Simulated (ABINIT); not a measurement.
# LiF (Griceite): a self-consistent loop beyond G0W0, cycle by cycle, part 3 of 5

Aim: iterate the self-energy on LiF (Griceite) and follow the gap from cycle to cycle.

ABINIT 10.8.3; PBE and many-body steps on it, plane waves. Known limits of the many-body steps: not at the basis limit.

So far. Step 11 (QSGW, cycle 3): Against the cycle before, the gap moves by +0.348 eV.

**13. Screening, 6×6×6 mesh, 80 bands, screening to 217.7 eV**

This step: RPA screening on PBE from quasiparticle energies and orbitals, plane waves, norm-conserving pseudopotentials.

File run.abi:

```
acell 3*1.0 Angstrom
rprim 
  -0.000000000000 2.014000000000 2.014000000000
  2.014000000000 -0.000000000000 2.014000000000
  2.014000000000 2.014000000000 -0.000000000000
ntypat 2
znucl 3 9
natom 2
typat 1 2
xred 
  0.000000000000 0.000000000000 0.000000000000
  0.500000000000 0.500000000000 0.500000000000
pp_dirpath "pseudos"
pseudos "Li.upf, F.upf"
ecut 36
ngkpt 6 6 6
nshiftk 1
shiftk 0 0 0
kptopt 1
chksymbreak 0
istwfk *1
occopt 1
irdwfk 1
optdriver 3
nband 80
ecuteps 8
inclvkb 2
awtr 1
symchi 1
irdqps 1
gwcalctyp 28
nqptdm 15
qptdm 
  0.1666666667 0.0000000000 0.0000000000
  0.3333333333 0.0000000000 0.0000000000
  0.5000000000 0.0000000000 0.0000000000
  0.1666666667 0.1666666667 0.0000000000
  0.3333333333 0.1666666667 0.0000000000
  0.5000000000 0.1666666667 0.0000000000
  -0.3333333333 0.1666666667 0.0000000000
  -0.1666666667 0.1666666667 0.0000000000
  0.3333333333 0.3333333333 0.0000000000
  0.5000000000 0.3333333333 0.0000000000
  -0.3333333333 0.3333333333 0.0000000000
  0.5000000000 0.5000000000 0.0000000000
  0.5000000000 0.3333333333 0.1666666667
  -0.3333333333 0.3333333333 0.1666666667
  -0.3333333333 0.5000000000 0.1666666667
indata_prefix "in"
outdata_prefix "out"
tmpdata_prefix "tmp"
```

File mrgscr.stdin:

```
2
merged
q0_SCR
out_SCR
1
```

Run with:

```
$ OMP_NUM_THREADS=1 mpirun -n 4 abinit run.abi > log; mrgscr < mrgscr.stdin
```

What it wrote:

```text
.Version 10.8.3 of ABINIT. v10.8.2 released Aug 2026.

 Symmetries : space group Fm -3 m (#225); Bravais cF (face-center cubic)
[... echo of the input left out ...]
== DATASET  1 ==================================================================
-   mpi_nproc: 4, omp_nthreads: 1 (-1 if OMP is not activated)

--- !DatasetInfo
iteration_state: {dtset: 1, }
dimensions: {natom: 2, nkpt: 16, mband: 80, nsppol: 1, nspinor: 1, nspden: 1, mpw: 1158, }
cutoff_energies: {ecut:  36.0, pawecutdg:  -1.0, }
[...]
q-point number  1        q = ( 0.166667, 0.000000, 0.000000) [r.l.u.]
--------------------------------------------------------------------------------
[... chi0 elements left out ...]
  Average fulfillment of the sum rule on Im[epsilon] for q-point    2 :    106.86  [%]

--------------------------------------------------------------------------------
  q-point number  2        q = ( 0.333333, 0.000000, 0.000000) [r.l.u.]
--------------------------------------------------------------------------------
[... chi0 elements left out ...]
  Average fulfillment of the sum rule on Im[epsilon] for q-point    3 :     98.25  [%]

 [... 13 further q-points ...]
```

Elapsed: 83 s, on 4 MPI ranks of Intel Xeon Platinum 8175M at 2.50GHz (Skylake/Cascade Lake), shared host; peak memory 0.69 GiB.

Numbers from this step:

```
plasma frequency                    : 29.05 eV
plane waves in the screening matrix : 113
```

This screening reads the quasiparticle levels of the cycle before.

**14. QSGW, cycle 4**

This step: QSGW on PBE, plane waves, norm-conserving pseudopotentials.

run.abi, as its differences from that of step 13:

```diff
@@ -23,12 +23,10 @@
 irdwfk 1
-optdriver 3
+optdriver 4
 nband 80
-ecuteps 8
-inclvkb 2
-awtr 1
-symchi 1
-irdqps 1
 gwcalctyp 28
-nqptdm 15
-qptdm 
+ecutsigx 36
+symsigma 0
+nkptgw 16
+kptgw 
+  0.0000000000 0.0000000000 0.0000000000
   0.1666666667 0.0000000000 0.0000000000
@@ -48,2 +46,24 @@
   -0.3333333333 0.5000000000 0.1666666667
+bdgw 
+  1 12
+  1 12
+  1 12
+  1 12
+  1 12
+  1 12
+  1 12
+  1 12
+  1 12
+  1 12
+  1 12
+  1 12
+  1 12
+  1 12
+  1 12
+  1 12
+ecuteps 8
+irdscr 1
+ppmodel 1
+irdqps 1
+rhoqpmix 0.3
 indata_prefix "in"
```

Run with:

```
$ OMP_NUM_THREADS=1 mpirun -n 4 abinit run.abi > log
```

What it wrote:

```text
.Version 10.8.3 of ABINIT. v10.8.2 released Aug 2026.

 Symmetries : space group Fm -3 m (#225); Bravais cF (face-center cubic)
[... echo of the input left out ...]
== DATASET  1 ==================================================================
-   mpi_nproc: 4, omp_nthreads: 1 (-1 if OMP is not activated)

--- !DatasetInfo
iteration_state: {dtset: 1, }
dimensions: {natom: 2, nkpt: 16, mband: 80, nsppol: 1, nspinor: 1, nspden: 1, mpw: 1158, }
cutoff_energies: {ecut:  36.0, pawecutdg:  -1.0, }
[...]
.  kptgw no:  3; Maximum DeltaE = (  -0.139  -0.023) for band index:  2
[...]
.  kptgw no: 15; Maximum DeltaE = (  -0.126  -0.029) for band index:  2
.  kptgw no: 16; Maximum DeltaE = (  -0.136  -0.027) for band index:  2

== END DATASET(S) ==============================================================
================================================================================

 -outvars: echo values of variables after computation  --------
           etotal      0.0000000000E+00
            nband          80
             nkpt          16
          spgroup         225
 [... the other variables as echoed above ...]

 Calculation completed.
```

Run time: 11 min. Hardware: 4 MPI ranks; peak memory 0.82 GiB.

This step gave:

- quasiparticle gap on the mesh: 15.33 eV
- gap of the density functional on the mesh: 9.115 eV
- k of the valence top: 0, 0, 0
- k of the conduction bottom: 0, 0, 0
- least direct quasiparticle gap on the computed points: 15.33 eV

Against the cycle before, the gap moves by +0.166 eV.

**15. Screening, 6×6×6 mesh, 80 bands, screening to 217.7 eV**

This step: RPA screening on PBE, plane waves, norm-conserving pseudopotentials.

File run.abi:

```
acell 3*1.0 Angstrom
rprim 
  -0.000000000000 2.014000000000 2.014000000000
  2.014000000000 -0.000000000000 2.014000000000
  2.014000000000 2.014000000000 -0.000000000000
ntypat 2
znucl 3 9
natom 2
typat 1 2
xred 
  0.000000000000 0.000000000000 0.000000000000
  0.500000000000 0.500000000000 0.500000000000
pp_dirpath "pseudos"
pseudos "Li.upf, F.upf"
ecut 36
ngkpt 6 6 6
nshiftk 1
shiftk 0 0 0
kptopt 1
chksymbreak 0
istwfk *1
occopt 1
irdwfk 1
optdriver 3
nband 80
ecuteps 8
inclvkb 2
awtr 1
symchi 1
gwcalctyp 28
mbpt_sciss 6.756 eV
nqptdm 1
qptdm 
  0 0 0
indata_prefix "in"
outdata_prefix "out"
tmpdata_prefix "tmp"
```

What it wrote:

```text
.Version 10.8.3 of ABINIT. v10.8.2 released Aug 2026.

 Symmetries : space group Fm -3 m (#225); Bravais cF (face-center cubic)
[... echo of the input left out ...]
== DATASET  1 ==================================================================
-   mpi_nproc: 4, omp_nthreads: 1 (-1 if OMP is not activated)

--- !DatasetInfo
iteration_state: {dtset: 1, }
dimensions: {natom: 2, nkpt: 16, mband: 80, nsppol: 1, nspinor: 1, nspden: 1, mpw: 1158, }
cutoff_energies: {ecut:  36.0, pawecutdg:  -1.0, }
[...]
[... chi0 elements left out ...]
 For q-point:  0.000010 0.000020 0.000030
  dielectric constant =   1.7060
  dielectric constant without local fields =   1.7757

  Average fulfillment of the sum rule on Im[epsilon] for q-point    1 :     83.94  [%]
[... wings left out ...]
== END DATASET(S) ==============================================================
================================================================================

 -outvars: echo values of variables after computation  --------
           etotal      0.0000000000E+00
            nband          80
             nkpt          16
          spgroup         225
 [... the other variables as echoed above ...]

 Calculation completed.
```

Run time: 4.9 s. Hardware: 4 MPI ranks; peak memory 0.4 GiB.

This step gave:

```
ε∞ with local fields, on this mesh, along the program's q direction : 1.706
the same without local fields                                       : 1.776
plasma frequency                                                    : 29.05 eV
plane waves in the screening matrix                                 : 113
```

This screening uses the functional's bands under a rigid shift, the mean opening of the cycle before.

**16. Screening, 6×6×6 mesh, 80 bands, screening to 217.7 eV**

This step: RPA screening on PBE from quasiparticle energies and orbitals, plane waves, norm-conserving pseudopotentials.

run.abi, as its differences from that of step 15:

```diff
@@ -29,7 +29,21 @@
 symchi 1
+irdqps 1
 gwcalctyp 28
-mbpt_sciss 6.756 eV
-nqptdm 1
+nqptdm 15
 qptdm 
-  0 0 0
+  0.1666666667 0.0000000000 0.0000000000
+  0.3333333333 0.0000000000 0.0000000000
+  0.5000000000 0.0000000000 0.0000000000
+  0.1666666667 0.1666666667 0.0000000000
+  0.3333333333 0.1666666667 0.0000000000
+  0.5000000000 0.1666666667 0.0000000000
+  -0.3333333333 0.1666666667 0.0000000000
+  -0.1666666667 0.1666666667 0.0000000000
+  0.3333333333 0.3333333333 0.0000000000
+  0.5000000000 0.3333333333 0.0000000000
+  -0.3333333333 0.3333333333 0.0000000000
+  0.5000000000 0.5000000000 0.0000000000
+  0.5000000000 0.3333333333 0.1666666667
+  -0.3333333333 0.3333333333 0.1666666667
+  -0.3333333333 0.5000000000 0.1666666667
 indata_prefix "in"
```

mrgscr.stdin is that of step 13.

Run with:

```
$ OMP_NUM_THREADS=1 mpirun -n 4 abinit run.abi > log; mrgscr < mrgscr.stdin
```

What it wrote:

```text
.Version 10.8.3 of ABINIT. v10.8.2 released Aug 2026.

 Symmetries : space group Fm -3 m (#225); Bravais cF (face-center cubic)
[... echo of the input left out ...]
== DATASET  1 ==================================================================
-   mpi_nproc: 4, omp_nthreads: 1 (-1 if OMP is not activated)

--- !DatasetInfo
iteration_state: {dtset: 1, }
dimensions: {natom: 2, nkpt: 16, mband: 80, nsppol: 1, nspinor: 1, nspden: 1, mpw: 1158, }
cutoff_energies: {ecut:  36.0, pawecutdg:  -1.0, }
[...]
q-point number  1        q = ( 0.166667, 0.000000, 0.000000) [r.l.u.]
--------------------------------------------------------------------------------
[... chi0 elements left out ...]
  Average fulfillment of the sum rule on Im[epsilon] for q-point    2 :    106.90  [%]

--------------------------------------------------------------------------------
  q-point number  2        q = ( 0.333333, 0.000000, 0.000000) [r.l.u.]
--------------------------------------------------------------------------------
[... chi0 elements left out ...]
  Average fulfillment of the sum rule on Im[epsilon] for q-point    3 :     98.28  [%]

 [... 13 further q-points ...]
```

The job ended after 82 s (4 MPI ranks; peak memory 0.69 GiB; 5.4 min of CPU time).

This step gave:

```
plasma frequency                    : 29.05 eV
plane waves in the screening matrix : 113
```

This screening reads the quasiparticle levels of the cycle before.

**17. QSGW, cycle 5**

This step: QSGW on PBE, plane waves, norm-conserving pseudopotentials.

run.abi, as its differences from that of step 16:

```diff
@@ -23,12 +23,10 @@
 irdwfk 1
-optdriver 3
+optdriver 4
 nband 80
-ecuteps 8
-inclvkb 2
-awtr 1
-symchi 1
-irdqps 1
 gwcalctyp 28
-nqptdm 15
-qptdm 
+ecutsigx 36
+symsigma 0
+nkptgw 16
+kptgw 
+  0.0000000000 0.0000000000 0.0000000000
   0.1666666667 0.0000000000 0.0000000000
@@ -48,2 +46,24 @@
   -0.3333333333 0.5000000000 0.1666666667
+bdgw 
+  1 12
+  1 12
+  1 12
+  1 12
+  1 12
+  1 12
+  1 12
+  1 12
+  1 12
+  1 12
+  1 12
+  1 12
+  1 12
+  1 12
+  1 12
+  1 12
+ecuteps 8
+irdscr 1
+ppmodel 1
+irdqps 1
+rhoqpmix 0.3
 indata_prefix "in"
```

Run with:

```
$ OMP_NUM_THREADS=1 mpirun -n 4 abinit run.abi > log
```

What it wrote:

```text
.Version 10.8.3 of ABINIT. v10.8.2 released Aug 2026.

 Symmetries : space group Fm -3 m (#225); Bravais cF (face-center cubic)
[... echo of the input left out ...]
== DATASET  1 ==================================================================
-   mpi_nproc: 4, omp_nthreads: 1 (-1 if OMP is not activated)

--- !DatasetInfo
iteration_state: {dtset: 1, }
dimensions: {natom: 2, nkpt: 16, mband: 80, nsppol: 1, nspinor: 1, nspden: 1, mpw: 1158, }
cutoff_energies: {ecut:  36.0, pawecutdg:  -1.0, }
[...]
.  kptgw no:  3; Maximum DeltaE = (  -0.045   0.028) for band index:  1
[...]
.  kptgw no: 15; Maximum DeltaE = (   0.040  -0.005) for band index: 11
.  kptgw no: 16; Maximum DeltaE = (  -0.016  -0.045) for band index:  2

== END DATASET(S) ==============================================================
================================================================================

 -outvars: echo values of variables after computation  --------
           etotal      0.0000000000E+00
            nband          80
             nkpt          16
          spgroup         225
 [... the other variables as echoed above ...]

 Calculation completed.
```

It took 11 min on 4 MPI ranks; peak memory 0.82 GiB.

This step gave:

```
quasiparticle gap on the mesh                         : 15.37 eV
gap of the density functional on the mesh             : 9.115 eV
k of the valence top                                  : 0, 0, 0
k of the conduction bottom                            : 0, 0, 0
least direct quasiparticle gap on the computed points : 15.37 eV
```

Against the cycle before, the gap moves by +0.041 eV.

**18. Screening, 6×6×6 mesh, 80 bands, screening to 217.7 eV**

This step: RPA screening on PBE, plane waves, norm-conserving pseudopotentials.

File run.abi:

```
acell 3*1.0 Angstrom
rprim 
  -0.000000000000 2.014000000000 2.014000000000
  2.014000000000 -0.000000000000 2.014000000000
  2.014000000000 2.014000000000 -0.000000000000
ntypat 2
znucl 3 9
natom 2
typat 1 2
xred 
  0.000000000000 0.000000000000 0.000000000000
  0.500000000000 0.500000000000 0.500000000000
pp_dirpath "pseudos"
pseudos "Li.upf, F.upf"
ecut 36
ngkpt 6 6 6
nshiftk 1
shiftk 0 0 0
kptopt 1
chksymbreak 0
istwfk *1
occopt 1
irdwfk 1
optdriver 3
nband 80
ecuteps 8
inclvkb 2
awtr 1
symchi 1
gwcalctyp 28
mbpt_sciss 6.794 eV
nqptdm 1
qptdm 
  0 0 0
indata_prefix "in"
outdata_prefix "out"
tmpdata_prefix "tmp"
```

What it wrote:

```text
.Version 10.8.3 of ABINIT. v10.8.2 released Aug 2026.

 Symmetries : space group Fm -3 m (#225); Bravais cF (face-center cubic)
[... echo of the input left out ...]
== DATASET  1 ==================================================================
-   mpi_nproc: 4, omp_nthreads: 1 (-1 if OMP is not activated)

--- !DatasetInfo
iteration_state: {dtset: 1, }
dimensions: {natom: 2, nkpt: 16, mband: 80, nsppol: 1, nspinor: 1, nspden: 1, mpw: 1158, }
cutoff_energies: {ecut:  36.0, pawecutdg:  -1.0, }
[...]
[... chi0 elements left out ...]
 For q-point:  0.000010 0.000020 0.000030
  dielectric constant =   1.7050
  dielectric constant without local fields =   1.7745

  Average fulfillment of the sum rule on Im[epsilon] for q-point    1 :     83.98  [%]
[... wings left out ...]
== END DATASET(S) ==============================================================
================================================================================

 -outvars: echo values of variables after computation  --------
           etotal      0.0000000000E+00
            nband          80
             nkpt          16
          spgroup         225
 [... the other variables as echoed above ...]

 Calculation completed.
```

The job ended after 5 s (4 MPI ranks; peak memory 0.33 GiB; 19 s of CPU time).

Numbers from this step:

```yaml
eps_infinity_with_local_fields_on_this_mesh_along_the_program_s_q_direction: 1.705
the_same_without_local_fields: 1.774
plasma_frequency: 29.05 eV
plane_waves_in_the_screening_matrix: 113
```

This screening uses the functional's bands under a rigid shift, the mean opening of the cycle before.

**19. Screening, 6×6×6 mesh, 80 bands, screening to 217.7 eV**

This step: RPA screening on PBE from quasiparticle energies and orbitals, plane waves, norm-conserving pseudopotentials.

run.abi, as its differences from that of step 18:

```diff
@@ -29,7 +29,21 @@
 symchi 1
+irdqps 1
 gwcalctyp 28
-mbpt_sciss 6.794 eV
-nqptdm 1
+nqptdm 15
 qptdm 
-  0 0 0
+  0.1666666667 0.0000000000 0.0000000000
+  0.3333333333 0.0000000000 0.0000000000
+  0.5000000000 0.0000000000 0.0000000000
+  0.1666666667 0.1666666667 0.0000000000
+  0.3333333333 0.1666666667 0.0000000000
+  0.5000000000 0.1666666667 0.0000000000
+  -0.3333333333 0.1666666667 0.0000000000
+  -0.1666666667 0.1666666667 0.0000000000
+  0.3333333333 0.3333333333 0.0000000000
+  0.5000000000 0.3333333333 0.0000000000
+  -0.3333333333 0.3333333333 0.0000000000
+  0.5000000000 0.5000000000 0.0000000000
+  0.5000000000 0.3333333333 0.1666666667
+  -0.3333333333 0.3333333333 0.1666666667
+  -0.3333333333 0.5000000000 0.1666666667
 indata_prefix "in"
```

mrgscr.stdin is that of step 16.

Run with:

```
$ OMP_NUM_THREADS=1 mpirun -n 4 abinit run.abi > log; mrgscr < mrgscr.stdin
```

What it wrote:

```text
.Version 10.8.3 of ABINIT. v10.8.2 released Aug 2026.

 Symmetries : space group Fm -3 m (#225); Bravais cF (face-center cubic)
[... echo of the input left out ...]
== DATASET  1 ==================================================================
-   mpi_nproc: 4, omp_nthreads: 1 (-1 if OMP is not activated)

--- !DatasetInfo
iteration_state: {dtset: 1, }
dimensions: {natom: 2, nkpt: 16, mband: 80, nsppol: 1, nspinor: 1, nspden: 1, mpw: 1158, }
cutoff_energies: {ecut:  36.0, pawecutdg:  -1.0, }
[...]
q-point number  1        q = ( 0.166667, 0.000000, 0.000000) [r.l.u.]
--------------------------------------------------------------------------------
[... chi0 elements left out ...]
  Average fulfillment of the sum rule on Im[epsilon] for q-point    2 :    106.92  [%]

--------------------------------------------------------------------------------
  q-point number  2        q = ( 0.333333, 0.000000, 0.000000) [r.l.u.]
--------------------------------------------------------------------------------
[... chi0 elements left out ...]
  Average fulfillment of the sum rule on Im[epsilon] for q-point    3 :     98.29  [%]

 [... 13 further q-points ...]
```

Wall time 83 s (4 MPI ranks); peak memory 0.69 GiB.

This step gave:

```yaml
plasma_frequency: 29.05 eV
plane_waves_in_the_screening_matrix: 113
```

This screening reads the quasiparticle levels of the cycle before.

**20. QSGW, cycle 6**

This step: QSGW on PBE, plane waves, norm-conserving pseudopotentials.

run.abi, as its differences from that of step 19:

```diff
@@ -23,12 +23,10 @@
 irdwfk 1
-optdriver 3
+optdriver 4
 nband 80
-ecuteps 8
-inclvkb 2
-awtr 1
-symchi 1
-irdqps 1
 gwcalctyp 28
-nqptdm 15
-qptdm 
+ecutsigx 36
+symsigma 0
+nkptgw 16
+kptgw 
+  0.0000000000 0.0000000000 0.0000000000
   0.1666666667 0.0000000000 0.0000000000
@@ -48,2 +46,24 @@
   -0.3333333333 0.5000000000 0.1666666667
+bdgw 
+  1 12
+  1 12
+  1 12
+  1 12
+  1 12
+  1 12
+  1 12
+  1 12
+  1 12
+  1 12
+  1 12
+  1 12
+  1 12
+  1 12
+  1 12
+  1 12
+ecuteps 8
+irdscr 1
+ppmodel 1
+irdqps 1
+rhoqpmix 0.3
 indata_prefix "in"
```

Run with:

```
$ OMP_NUM_THREADS=1 mpirun -n 4 abinit run.abi > log
```

What it wrote:

```text
.Version 10.8.3 of ABINIT. v10.8.2 released Aug 2026.

 Symmetries : space group Fm -3 m (#225); Bravais cF (face-center cubic)
[... echo of the input left out ...]
== DATASET  1 ==================================================================
-   mpi_nproc: 4, omp_nthreads: 1 (-1 if OMP is not activated)

--- !DatasetInfo
iteration_state: {dtset: 1, }
dimensions: {natom: 2, nkpt: 16, mband: 80, nsppol: 1, nspinor: 1, nspden: 1, mpw: 1158, }
cutoff_energies: {ecut:  36.0, pawecutdg:  -1.0, }
[...]
.  kptgw no:  3; Maximum DeltaE = (   0.021  -0.032) for band index:  2
[...]
.  kptgw no: 15; Maximum DeltaE = (  -0.014   0.039) for band index:  1
.  kptgw no: 16; Maximum DeltaE = (   0.021  -0.039) for band index:  2

== END DATASET(S) ==============================================================
================================================================================

 -outvars: echo values of variables after computation  --------
           etotal      0.0000000000E+00
            nband          80
             nkpt          16
          spgroup         225
 [... the other variables as echoed above ...]

 Calculation completed.
```

Wall time 11 min (4 MPI ranks); peak memory 0.82 GiB; 44 min of CPU time.

This step gave:

| Property | Result |
| --- | --- |
| quasiparticle gap on the mesh | 15.35 eV |
| gap of the density functional on the mesh | 9.115 eV |
| k of the valence top | 0, 0, 0 |
| k of the conduction bottom | 0, 0, 0 |
| least direct quasiparticle gap on the computed points | 15.35 eV |

Against the cycle before, the gap moves by −0.020 eV.

(Continued in part 4 of 5.)

[Paths, hosts, dates, memory and timing lines, banners, echoed tables and standing remarks are left out of the program output.]

[Logs are printed without paths, hosts, clocks, repeated set-up lines and the standing remarks that a program may print on its own settings, such as how far it seeks lower states.]

[Runs of the session that timed out or met a known fault of the program may be left out.]

[Hosts, paths, dates, database ids (printed as entryN), source tags and the programs' standing remarks are cut or masked in the printed files.]

[G0W0 gaps are taken among the corrected bands and points alone; a level outside them can change the order at an edge.]

[Where the unnamed code stands beside ABINIT at settings called matched, ABINIT's density can come from a denser mesh and the files from another edition; pairs whose starting gaps differed by over 0.03 eV were left out, so agreement reads better than it is.]
